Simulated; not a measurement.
## BrNO (P2_1/c): G0W0 levels on several kinds of atomic data

Aim: G0W0 levels of BrNO (P2_1/c) at Γ with PAW set soft_1, hard PAW and norm-conserving data.

Main program and level: unnamed code; G0W0 on PBE, plane waves, several kinds of atomic data.

This is a report of a sequence of runs, with most program output left out.

## (1) Set-up

Symmetry: P2_1/c, No. 14, monoclinic system. Conventional cell: a = 6.493 Å, b = 6.262 Å, c = 7.954 Å, α = 90.00°, β = 124.54°, γ = 90.00°. Nearest to Br lie 1 N at 2.45 Å. Nearest to N lie 1 O at 1.13 Å. Nearest to O lie 1 N at 1.13 Å. Farther neighbours and most contacts between anions are not listed.

Coordinates:

```xyz
12
Lattice="6.4929 0.0000 0.0000 0.0000 6.2616 0.0000 -4.5099 0.0000 6.5524" Properties=species:S:1:pos:R:3 pbc="T T T"
Br    4.9787    4.0889    0.4541
Br   -0.7408    0.9581    2.8221
Br   -2.9957    2.1727    6.0983
Br    2.7237    5.3035    3.7303
N     3.1857    1.1024    2.4801
N     1.0522    4.2332    0.7961
N    -1.2027    5.1592    4.0723
N     0.9307    2.0284    5.7563
O     2.7082    2.0118    2.9451
O     1.5297    5.1426    0.3311
O    -0.7253    4.2498    3.6073
O     0.4532    1.1190    6.2213
```

The cell is the Materials Project's (PBE, PBE+U or r2SCAN) relaxed one; the ions were relaxed with PBE or PBE+U in the database cell.

## (2) PAW set soft_1 data

Now the one-shot GW correction: screening in the RPA, then the self-energy of the levels asked for. This step takes PAW set soft_1 files.

This step: G0W0 on PBE, plane waves, PAW; PAW set soft_1.

input.yaml

```yaml
crystal:
  lattice:
    - [6.492868, 0.0, 0.0]
    - [0.0, 6.261619, 0.0]
    - [-4.509926, 0.0, 6.5524]
  atoms:
    - { symbol: Br, position: [0.8149301451, 0.6530081721, 0.069303501] }
    - { symbol: Br, position: [0.1850698549, 0.1530081721, 0.430696499] }
    - { symbol: Br, position: [0.1850698549, 0.3469918279, 0.930696499] }
    - { symbol: Br, position: [0.8149301451, 0.8469918279, 0.569303501] }
    - { symbol: "N", position: [0.7535491535, 0.1760575919, 0.3784998518] }
    - { symbol: "N", position: [0.2464508465, 0.6760575919, 0.1215001482] }
    - { symbol: "N", position: [0.2464508465, 0.8239424081, 0.6215001482] }
    - { symbol: "N", position: [0.7535491535, 0.3239424081, 0.8784998518] }
    - { symbol: O, position: [0.7293037313, 0.3212916127, 0.4494705311] }
    - { symbol: O, position: [0.2706962687, 0.8212916127, 0.0505294689] }
    - { symbol: O, position: [0.2706962687, 0.6787083873, 0.5505294689] }
    - { symbol: O, position: [0.7293037313, 0.1787083873, 0.9494705311] }
kpoints:
  mp_grid: { grid: [2, 2, 2] }
hamiltonian:
  xc: pbe
  pseudopotentials: { kind: paw, paw: { folder: soft_1 } }
scf:
  occupations: { method: fixed }
gw:
  n_empty_bands: 1002
  ecut_chi: 140.0
  qp_bands: [v6, c3]
  qp_kpoints: [[0, 0, 0]]
  screening: { model: contour_deformation }
```

Started as:

```console
$ dft run input.yaml --threads 2 --pin off --max-ram 92160MiB --backend cuda --events-out ev --progress --plain --runs-dir out --devices 1 --max-vram 13GiB
```

Elapsed: 25 s, on 1 × NVIDIA H100 80GB HBM3 (shared by 6 runs) with 2 threads of AMD EPYC 7R13 (Zen 3), shared host; peak memory 2.3 GiB; 38 s of CPU time.

This step gave:

```
bands summed                                 : 1038
RPA ε∞ on this mesh (eigenvalues)            : 3.124, 4.171, 4.775
plane waves in the screening matrix          : 993
q-points in the mesh                         : 8
least direct G0W0 gap on the computed points : 3.271 eV
```

## (3) Hard PAW data

This step: G0W0 on PBE, plane waves, PAW.

input.yaml: that of step 2 with these lines changed.

```diff
@@ -22,3 +22,3 @@
   xc: pbe
-  pseudopotentials: { kind: paw, paw: { folder: soft_1 } }
+  pseudopotentials: { kind: paw, source: dft }
 scf:
```

Elapsed: 36 s, on 1 × NVIDIA H100 80GB HBM3 (shared by 6 runs) with 2 threads; peak memory 4.4 GiB.

Numbers from this step:

- bands summed: 1058
- RPA ε∞ on this mesh (eigenvalues): 3.119, 4.162, 4.758
- plane waves in the screening matrix: 993
- q-points in the mesh: 8
- least direct G0W0 gap on the computed points: 3.281 eV

## (4) Norm-conserving data

This step: G0W0 on PBE, plane waves, norm-conserving pseudopotentials.

input.yaml: that of step 3 with these lines changed.

```diff
@@ -22,3 +22,3 @@
   xc: pbe
-  pseudopotentials: { kind: paw, source: dft }
+  pseudopotentials: { kind: nc }
 scf:
```

Wall time 53 s (1 × NVIDIA H100 80GB HBM3 (shared by 6 runs) with 2 threads); peak memory 5.7 GiB.

This step gave:

* bands summed: 1038
* RPA ε∞ on this mesh (eigenvalues): 3.135, 4.176, 4.775
* plane waves in the screening matrix: 993
* least direct G0W0 gap on the computed points: 3.216 eV

## (5) The levels at Γ

PBE levels at Γ, in eV from the top filled level at Γ, which need not be the valence top:

```csv
band,PAW set soft_1,hard PAW,norm-conserving
v6,-0.729,-0.727,-0.727
v5,-0.461,-0.460,-0.465
v4,-0.427,-0.427,-0.432
v3,-0.249,-0.247,-0.248
v2,-0.183,-0.183,-0.182
v1,0.000,0.000,0.000
c1,1.480,1.490,1.476
c2,1.689,1.699,1.686
c3,1.860,1.872,1.858
```

G0W0 levels at Γ, in eV from the top filled level at Γ, which need not be the valence top:

```csv
band,PAW set soft_1,hard PAW,norm-conserving
v6,-0.753,-0.748,-0.756
v5,-0.377,-0.378,-0.390
v4,-0.396,-0.396,-0.405
v3,-0.356,-0.352,-0.353
v2,-0.142,-0.142,-0.145
v1,0.000,0.000,0.000
c1,3.271,3.281,3.216
c2,3.418,3.428,3.367
c3,3.612,3.624,3.559
```

Times are wall times on 1 × NVIDIA H100 80GB HBM3 (shared by 6 runs) with 2 threads of AMD EPYC 7R13 (Zen 3), shared host, good to a factor of about two.

```csv
data,cutoff (eV),plane waves,electrons,time,host memory (GiB)
PAW set soft_1,420,5195,72.0,25 s,2.3
hard PAW,930,17159,112.0,36 s,4.4
norm-conserving,1240,26409,72.0,53 s,5.7
```

## (6) Outcome

| Quantity | Value |
| --- | --- |
| PAW set soft_1 | direct gap at Γ 3.27 eV (start 1.48 eV) |
| hard PAW | direct gap at Γ 3.28 eV (start 1.49 eV) |
| norm-conserving | direct gap at Γ 3.22 eV (start 1.48 eV) |
| settings | 2×2×2 mesh, 1002 empty bands, screening to 140 eV |

What this shows: Against the hard PAW run, the direct G0W0 gap at Γ differs by −0.01 eV (PAW set soft_1) and −0.06 eV (norm-conserving), and the starting gap by −0.01 and −0.01 eV. The largest difference in any level is −0.07 eV, for c3 on norm-conserving data. All runs share mesh, empty bands and screening cutoff, which are modest; harder data converge more slowly in bands, so part of the differences is basis error. The many-body steps are scalar-relativistic: spin-orbit coupling is not in them.

[Paths, hosts, dates, memory and timing lines, banners, echoed tables and standing remarks are left out of the program output.]

[Logs are printed without paths, hosts, clocks, repeated set-up lines and the standing remarks that a program may print on its own settings, such as how far it seeks lower states.]

[Runs of the session that timed out or met a known fault of the program may be left out.]

[Cells called generated may have been cut or substituted from an entry of the Crystallography Open Database or the Materials Project.]

[Hosts, paths, dates, database ids (printed as entryN), source tags and the programs' standing remarks are cut or masked in the printed files.]
